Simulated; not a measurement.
**From PBE to G0W0: Sb2Se3 (Antimonselite)**

How far does one-shot GW move the PBE gap of Sb2Se3 (Antimonselite)?

Main program and level: unnamed code; PBE, then G0W0 on it, plane waves, PAW.

**The experiments to reproduce.**

- Gap 1.442 eV: direct gap from B exciton series (n=1 position plus binding energy), E perpendicular to c; exciton absorption; 11 K; bulk crystal (thin cleaved single crystal) (“Excitonic and electronic transitions in Me–Sb2Se3 structures”, 2020, pmc:7372245).

- Gap 1.278 eV: optical absorption edge, E parallel to c; optical absorption; 11 K; bulk crystal (single crystal, 113 um thick) (“Excitonic and electronic transitions in Me–Sb2Se3 structures”, 2020, pmc:7372245).

- Gap 1.191 eV: optical absorption edge, E parallel to c; optical absorption; 300 K; bulk crystal (single crystal, 113 um thick) (“Excitonic and electronic transitions in Me–Sb2Se3 structures”, 2020, pmc:7372245).

- Gap 1.34 eV: direct optical gap from Tauc plot, stoichiometric film; optical transmittance; 300 K; film (“A Novel Thermochemical Metal Halide Treatment for High-Performance Sb2Se3 Photocathodes”, 2020, pmc:7824267).

- Gap 1.22 eV: optical absorption edge, E perpendicular to c; optical absorption; 300 K; bulk crystal (single crystal, 113 um thick) (“Excitonic and electronic transitions in Me–Sb2Se3 structures”, 2020, pmc:7372245).

This is a selection; 1 further report is not listed.

Report form: the programs' logs are mostly left out.

## Step 1: Starting point

It takes space group Pnma (No. 62, orthorhombic). Conventional cell: a = 11.770 Å, b = 3.962 Å, c = 11.620 Å, α = 90.00°, β = 90.00°, γ = 90.00°. Sb has 6 Se at 2.66 to 3.26 Å nearest. Nearest to Sb lie 5 Se at 2.58 to 2.98 Å. Nearest to Se lie 5 Sb at 2.58 to 3.22 Å. Nearest to Se lie 3 Sb at 2.66 to 3.26 Å. Nearest to Se lie 3 Sb at 2.66 to 2.78 Å. Farther neighbours and most contacts between anions are not listed.

The cell and positions come from the Crystallography Open Database and are kept as given unless a step says otherwise. Spin-orbit coupling is left out unless a step names it. The default PAW set here is soft_2. Its files were made with PBE.

## Step 2: The PBE band structure

The cheap functional maps the bands first; the places of the edges decide which points the dearer methods must see.

This step: DFT, PBE, plane waves, PAW.

The input, input.yaml:

```yaml
crystal:
  lattice:
    - [11.77, 0.0, 0.0]
    - [0.0, 3.962, 0.0]
    - [0.0, 0.0, 11.62]
  atoms:
    - { symbol: Sb, position: [0.0305, 0.25, 0.328] }
    - { symbol: Sb, position: [0.9695, 0.75, 0.672] }
    - { symbol: Sb, position: [0.4695, 0.75, 0.828] }
    - { symbol: Sb, position: [0.5305, 0.25, 0.172] }
    - { symbol: Sb, position: [0.1478, 0.75, 0.0397] }
    - { symbol: Sb, position: [0.8522, 0.25, 0.9603] }
    - { symbol: Sb, position: [0.3522, 0.25, 0.5397] }
    - { symbol: Sb, position: [0.6478, 0.75, 0.4603] }
    - { symbol: Se, position: [0.0534, 0.25, 0.8732] }
    - { symbol: Se, position: [0.9466, 0.75, 0.1268] }
    - { symbol: Se, position: [0.4466, 0.75, 0.3732] }
    - { symbol: Se, position: [0.5534, 0.25, 0.6268] }
    - { symbol: Se, position: [0.1302, 0.75, 0.4434] }
    - { symbol: Se, position: [0.8698, 0.25, 0.5566] }
    - { symbol: Se, position: [0.3698, 0.25, 0.9434] }
    - { symbol: Se, position: [0.6302, 0.75, 0.0566] }
    - { symbol: Se, position: [0.2132, 0.25, 0.1935] }
    - { symbol: Se, position: [0.7868, 0.75, 0.8065] }
    - { symbol: Se, position: [0.2868, 0.75, 0.6935] }
    - { symbol: Se, position: [0.7132, 0.25, 0.3065] }
kpoints:
  mp_grid: { grid: [2, 6, 2] }
  band_path:
    path:
      - [[0.0, 0.0, 0.0], [0.5, 0.0, 0.0], [0.5, 0.5, 0.0], [0.0, 0.5, 0.0], [0.0, 0.0, 0.0], [0.0, 0.0, 0.5], [0.5, 0.0, 0.5], [0.5, 0.5, 0.5], [0.0, 0.5, 0.5], [0.0, 0.0, 0.5]]
      - [[0.5, 0.0, 0.0], [0.5, 0.0, 0.5]]
      - [[0.0, 0.5, 0.0], [0.0, 0.5, 0.5]]
      - [[0.5, 0.5, 0.0], [0.5, 0.5, 0.5]]
    npoints: 6
hamiltonian:
  xc: pbe
scf:
  occupations: { method: fermi_dirac, width: 0.02 }
  n_extra_bands: 10
output:
  eigenvalues: true
  forces: true
  stress: true
```

Run with:

```
$ dft run input.yaml --threads 32 --pin off --max-ram 82944MiB --backend cuda --events-out ev --progress --plain --runs-dir out --devices 1 --max-vram 78GiB
```

It took 2.7 s on 1 × NVIDIA GB200 (shared by 2 runs) with 32 threads of Arm Neoverse V2, shared host; peak memory 1.4 GiB.

This step gave:

```
pressure             : 3.333 GPa
filled bands         : 156
gap                  : 0.9747 eV
valence top at       : k = (0.000, 0.000, 0.250)
conduction bottom at : k = (0.000, 0.000, 0.250)
least direct gap     : 0.9747 eV
```

The gap is direct, at (0.000, 0.000, 0.250).

Electronic bands along the path, in eV, zero at the top of the highest nominally filled band:

```
    point  band 153  band 154  band 155  band 156  band 157  band 158  band 159  band 160
        Γ     -0.33     -0.19     -0.15     -0.09      1.10      1.21      1.33      1.46
  halfway     -0.24     -0.23     -0.08     -0.06      1.16      1.23      1.31      1.42
        X     -0.23     -0.23     -0.02     -0.02      1.15      1.15      1.40      1.40
  halfway     -0.62     -0.62     -0.34     -0.34      1.22      1.22      2.18      2.18
        S     -0.48     -0.48     -0.48     -0.48      1.88      1.88      1.88      1.88
  halfway     -0.62     -0.62     -0.38     -0.38      1.80      1.80      1.91      1.91
        Y     -0.68     -0.68     -0.32     -0.32      1.74      1.74      1.86      1.86
  halfway     -0.63     -0.37     -0.35     -0.33      1.27      1.62      1.91      2.18
        Γ     -0.33     -0.19     -0.15     -0.09      1.10      1.21      1.33      1.46
  halfway     -0.39     -0.21     -0.20      0.00      0.97      1.06      1.56      1.72
        Z     -0.29     -0.29     -0.11     -0.11      1.00      1.00      1.74      1.74
  halfway     -0.36     -0.36     -0.14     -0.14      1.00      1.00      1.79      1.79
        U     -0.43     -0.43     -0.24     -0.24      1.00      1.00      1.81      1.81
  halfway     -0.40     -0.40     -0.34     -0.34      1.72      1.72      1.85      1.85
        R     -0.82     -0.82     -0.82     -0.82      1.73      1.73      1.73      1.73
  halfway     -0.84     -0.84     -0.65     -0.65      1.56      1.56      1.83      1.83
        T     -0.75     -0.75     -0.54     -0.54      1.48      1.48      1.83      1.83
  halfway     -0.42     -0.42     -0.28     -0.28      1.53      1.53      1.66      1.66
        Z     -0.29     -0.29     -0.11     -0.11      1.00      1.00      1.74      1.74
jump to X     -0.23     -0.23     -0.02     -0.02      1.15      1.15      1.40      1.40
  halfway     -0.37     -0.37     -0.04     -0.04      1.01      1.01      1.67      1.67
        U     -0.43     -0.43     -0.24     -0.24      1.00      1.00      1.81      1.81
jump to Y     -0.68     -0.68     -0.32     -0.32      1.74      1.74      1.86      1.86
  halfway     -0.67     -0.67     -0.57     -0.57      1.59      1.59      1.80      1.80
        T     -0.75     -0.75     -0.54     -0.54      1.48      1.48      1.83      1.83
jump to S     -0.48     -0.48     -0.48     -0.48      1.88      1.88      1.88      1.88
```

## Step 3: One-shot GW

Now the one-shot GW correction: screening in the RPA, then the self-energy of the levels asked for.

This step: G0W0 on PBE, plane waves, PAW.

input.yaml, the sections that differ from step 2:

```yaml
kpoints:
  mp_grid: { grid: [2, 4, 2] }
scf:
  occupations: { method: fixed }
gw:
  n_empty_bands: 1419
  ecut_chi: 110.0
  qp_bands: [v2, c2]
  qp_kpoints: band_edges
  screening: { model: contour_deformation }
# crystal, hamiltonian: as in step 2
# output: removed
```

Elapsed: 1.9 min, on 1 × NVIDIA GB200 (shared by 2 runs) with 32 threads; peak memory 8.8 GiB.

This step gave:

```
bands summed                                 : 1575
RPA ε∞ on this mesh (eigenvalues)            : 11.72, 17.69, 18.45
plane waves in the screening matrix          : 1449
q-points in the mesh                         : 16
G0W0 gap on the mesh                         : 1.371 eV
k of the valence top                         : 0, 0, 0
k of the conduction bottom                   : 0, 0, -0.5
starting gap on the mesh                     : 1.029 eV
Z at the valence top                         : 0.7477
Z at the conduction bottom                   : 0.7653
least direct G0W0 gap on the computed points : 1.431 eV
```

The gap on the mesh goes from 1.03 eV to 1.37 eV, a correction of +0.34 eV, though a band edge has moved to another state. The start differs from the 0.97 eV found before because this mesh misses an edge.

Limits: finite bands, cutoff and mesh; no spin-orbit coupling; coarse k mesh. v1 is the top filled band, c1 the lowest empty one. Levels before and after the correction, in eV, zero at the valence-band top of each column:

```
           conduction bottom  valence top
Kohn-Sham               1.03         0.00
     G0W0               1.37         0.00
```

```
                      level  occupation  energy (eV)
Kohn-Sham              Γ v2           2       -0.130
Kohn-Sham              Γ v1           2       -0.063
Kohn-Sham              Γ c1           0        1.125
Kohn-Sham              Γ c2           0        1.234
Kohn-Sham  (0 0 -0.5) v2-v1           2       -0.085
Kohn-Sham  (0 0 -0.5) c1-c2           0        1.029
     G0W0              Γ v2           2       -0.127
     G0W0              Γ v1           2        0.000
     G0W0              Γ c1           0        1.431
     G0W0              Γ c2           0        1.657
     G0W0  (0 0 -0.5) v2-v1           2       -0.100
     G0W0  (0 0 -0.5) c1-c2           0        1.371
```

Mean over the mesh in bins of 0.25 1/Å. The static inverse dielectric function, diagonal by length of q+G:

```
length of q+G (Å⁻¹)  static inverse dielectric function, diagonal
               0.27                                        0.0921
               0.51                                         0.148
               0.78                                         0.227
               0.99                                         0.299
               1.25                                         0.386
               1.51                                         0.471
               1.75                                         0.545
               2.01                                         0.614
               2.25                                         0.671
               2.50                                         0.721
               2.75                                         0.762
               3.00                                         0.797
               3.25                                         0.828
               3.51                                         0.857
               3.76                                         0.883
               4.01                                         0.906
               4.25                                         0.925
               4.50                                         0.940
               4.75                                         0.953
               5.00                                         0.963
               5.25                                         0.971
```

How the two edges are built up, in eV (the quasiparticle level is the starting level plus Σx plus Σc less Vxc):

```
 run               edge  start      Σx     Σc     Vxc     Z    QP
G0W0        valence top   8.34  -16.02   0.59  -15.17  0.75  8.08
G0W0  conduction bottom   9.43  -10.01  -3.19  -13.21  0.77  9.45
```

 Where G0W0 reorders the edges (G0W0), the two states listed lie further apart at the start than the starting gap.

## Step 4: Spin-orbit coupling

Spin-orbit coupling can split or shift the edges; a non-collinear run measures by how much.

This step: DFT, PBE with spin-orbit coupling, plane waves, PAW.

input.yaml: that of step 3 with these lines changed.

```diff
@@ -27,3 +27,15 @@
 kpoints:
-  mp_grid: { grid: [2, 4, 2] }
+  mp_grid: { grid: [2, 6, 2] }
+  band_path:
+    path:
+      - [0.0, 0.0, 0.0]
+      - [0.5, 0.0, 0.0]
+      - [0.5, 0.5, 0.0]
+      - [0.0, 0.5, 0.0]
+      - [0.0, 0.0, 0.5]
+      - [0.5, 0.0, 0.5]
+      - [0.5, 0.5, 0.5]
+      - [0.0, 0.5, 0.5]
+      - [0.0, 0.0, 0.25]
+    npoints: 1
 hamiltonian:
@@ -31,8 +43,10 @@
 scf:
-  occupations: { method: fixed }
-gw:
-  n_empty_bands: 1419
-  ecut_chi: 110.0
-  qp_bands: [v2, c2]
-  qp_kpoints: band_edges
-  screening: { model: contour_deformation }
+  occupations: { method: fermi_dirac, width: 0.02 }
+  n_extra_bands: 20
+magnetization:
+  noncollinear: true
+  spin_orbit: true
+output:
+  eigenvalues: true
+  forces: true
+  stress: true
```

Elapsed: 5.1 s, on 1 × NVIDIA GB200 (shared by 2 runs) with 32 threads; peak memory 3 GiB.

This step gave:

| Item | Value |
| --- | --- |
| pressure | 3.381 GPa |
| gap | 0.8802 eV |
| valence top at | k = (0.000, 0.000, 0.250) |
| conduction bottom at | k = (0.000, 0.000, 0.250) |
| least direct gap | 0.8802 eV |

The gap stands −0.09 eV against PBE.

With spin-orbit coupling the PBE gap goes from 0.975 eV to 0.880 eV, a change of −0.095 eV, read at the same corners and edge points and on the mesh. G0W0 puts an edge on another state, which the coupling shifts by another amount, so no sum is formed.

## Step 5: Outcome

```json
{
  "PBE gap": "0.97 eV, direct",
  "G0W0 gap on the mesh": "1.37 eV, from k = Γ to k = (0.000, 0.000, -0.500)",
  "GW settings": "2×4×2 mesh, 1419 empty bands, screening to 110 eV",
  "known limits": "not at the basis limit; no spin-orbit coupling; coarse k mesh"
}
```

G0W0 changes the gap by +0.34 eV, from 1.03 eV to 1.37 eV on the mesh. The two states that bound the G0W0 gap shift by −0.27 and +0.01 eV on the run's own scale. G0W0 reorders the edges: its gap runs from Γ to (0.000, 0.000, -0.500), states that lie 1.09 eV apart in PBE. Like for like they move by +0.28 eV; the correction varies over the zone, so a rigid shift is only rough here. Z is 0.75 and 0.77 at the edges, as usual for well-defined quasiparticles. The GW step took 1.9 min, about 42 times the 2.7 s of the PBE step. The run is at finite bands, cutoff and mesh; with a second rung (815 bands and 66 eV gave 1.31 eV, 1575 bands and 110 eV 1.37 eV), a line in one over the bands estimates the limit at 1.43 eV on this mesh. Against experiment, by G0W0@PBE: the gap of 1.37 eV lies +0.09 eV from the measured 1.278 eV (optical, 11 K, 2020); the gap of 1.37 eV lies +0.18 eV from the measured 1.191 eV (optical, 300 K, 2020); the gap of 1.37 eV lies +0.15 eV from the measured 1.22 eV (optical, 300 K, 2020). An exciton line or allowed optical edge lies below the quasiparticle gap by the binding energy; a forbidden edge can push the onset above it. The step to the limit would move the fundamental gap by +0.06 eV. The calculation has static nuclei and no excitons; a measured gap holds zero-point and thermal motion, which mostly lowers it. The 2×4×2 mesh is coarse for this cell (its supercell is 16 Å along the shortest edge). The RPA ε∞ on it, from the PBE start, is 11.72, 17.69 and 18.45; such meshes misread the long-range screening, most where the gap is narrow. The many-body steps are scalar-relativistic: spin-orbit coupling is not in them.

[Paths, hosts, dates, memory and timing lines, banners, echoed tables and standing remarks are left out of the program output.]

[Logs are printed without paths, hosts, clocks, repeated set-up lines and the standing remarks that a program may print on its own settings, such as how far it seeks lower states.]

[Runs of the session that timed out or met a known fault of the program may be left out.]

[Cells called generated may have been cut or substituted from an entry of the Crystallography Open Database or the Materials Project.]

[Hosts, paths, dates, database ids (printed as entryN), source tags and the programs' standing remarks are cut or masked in the printed files.]
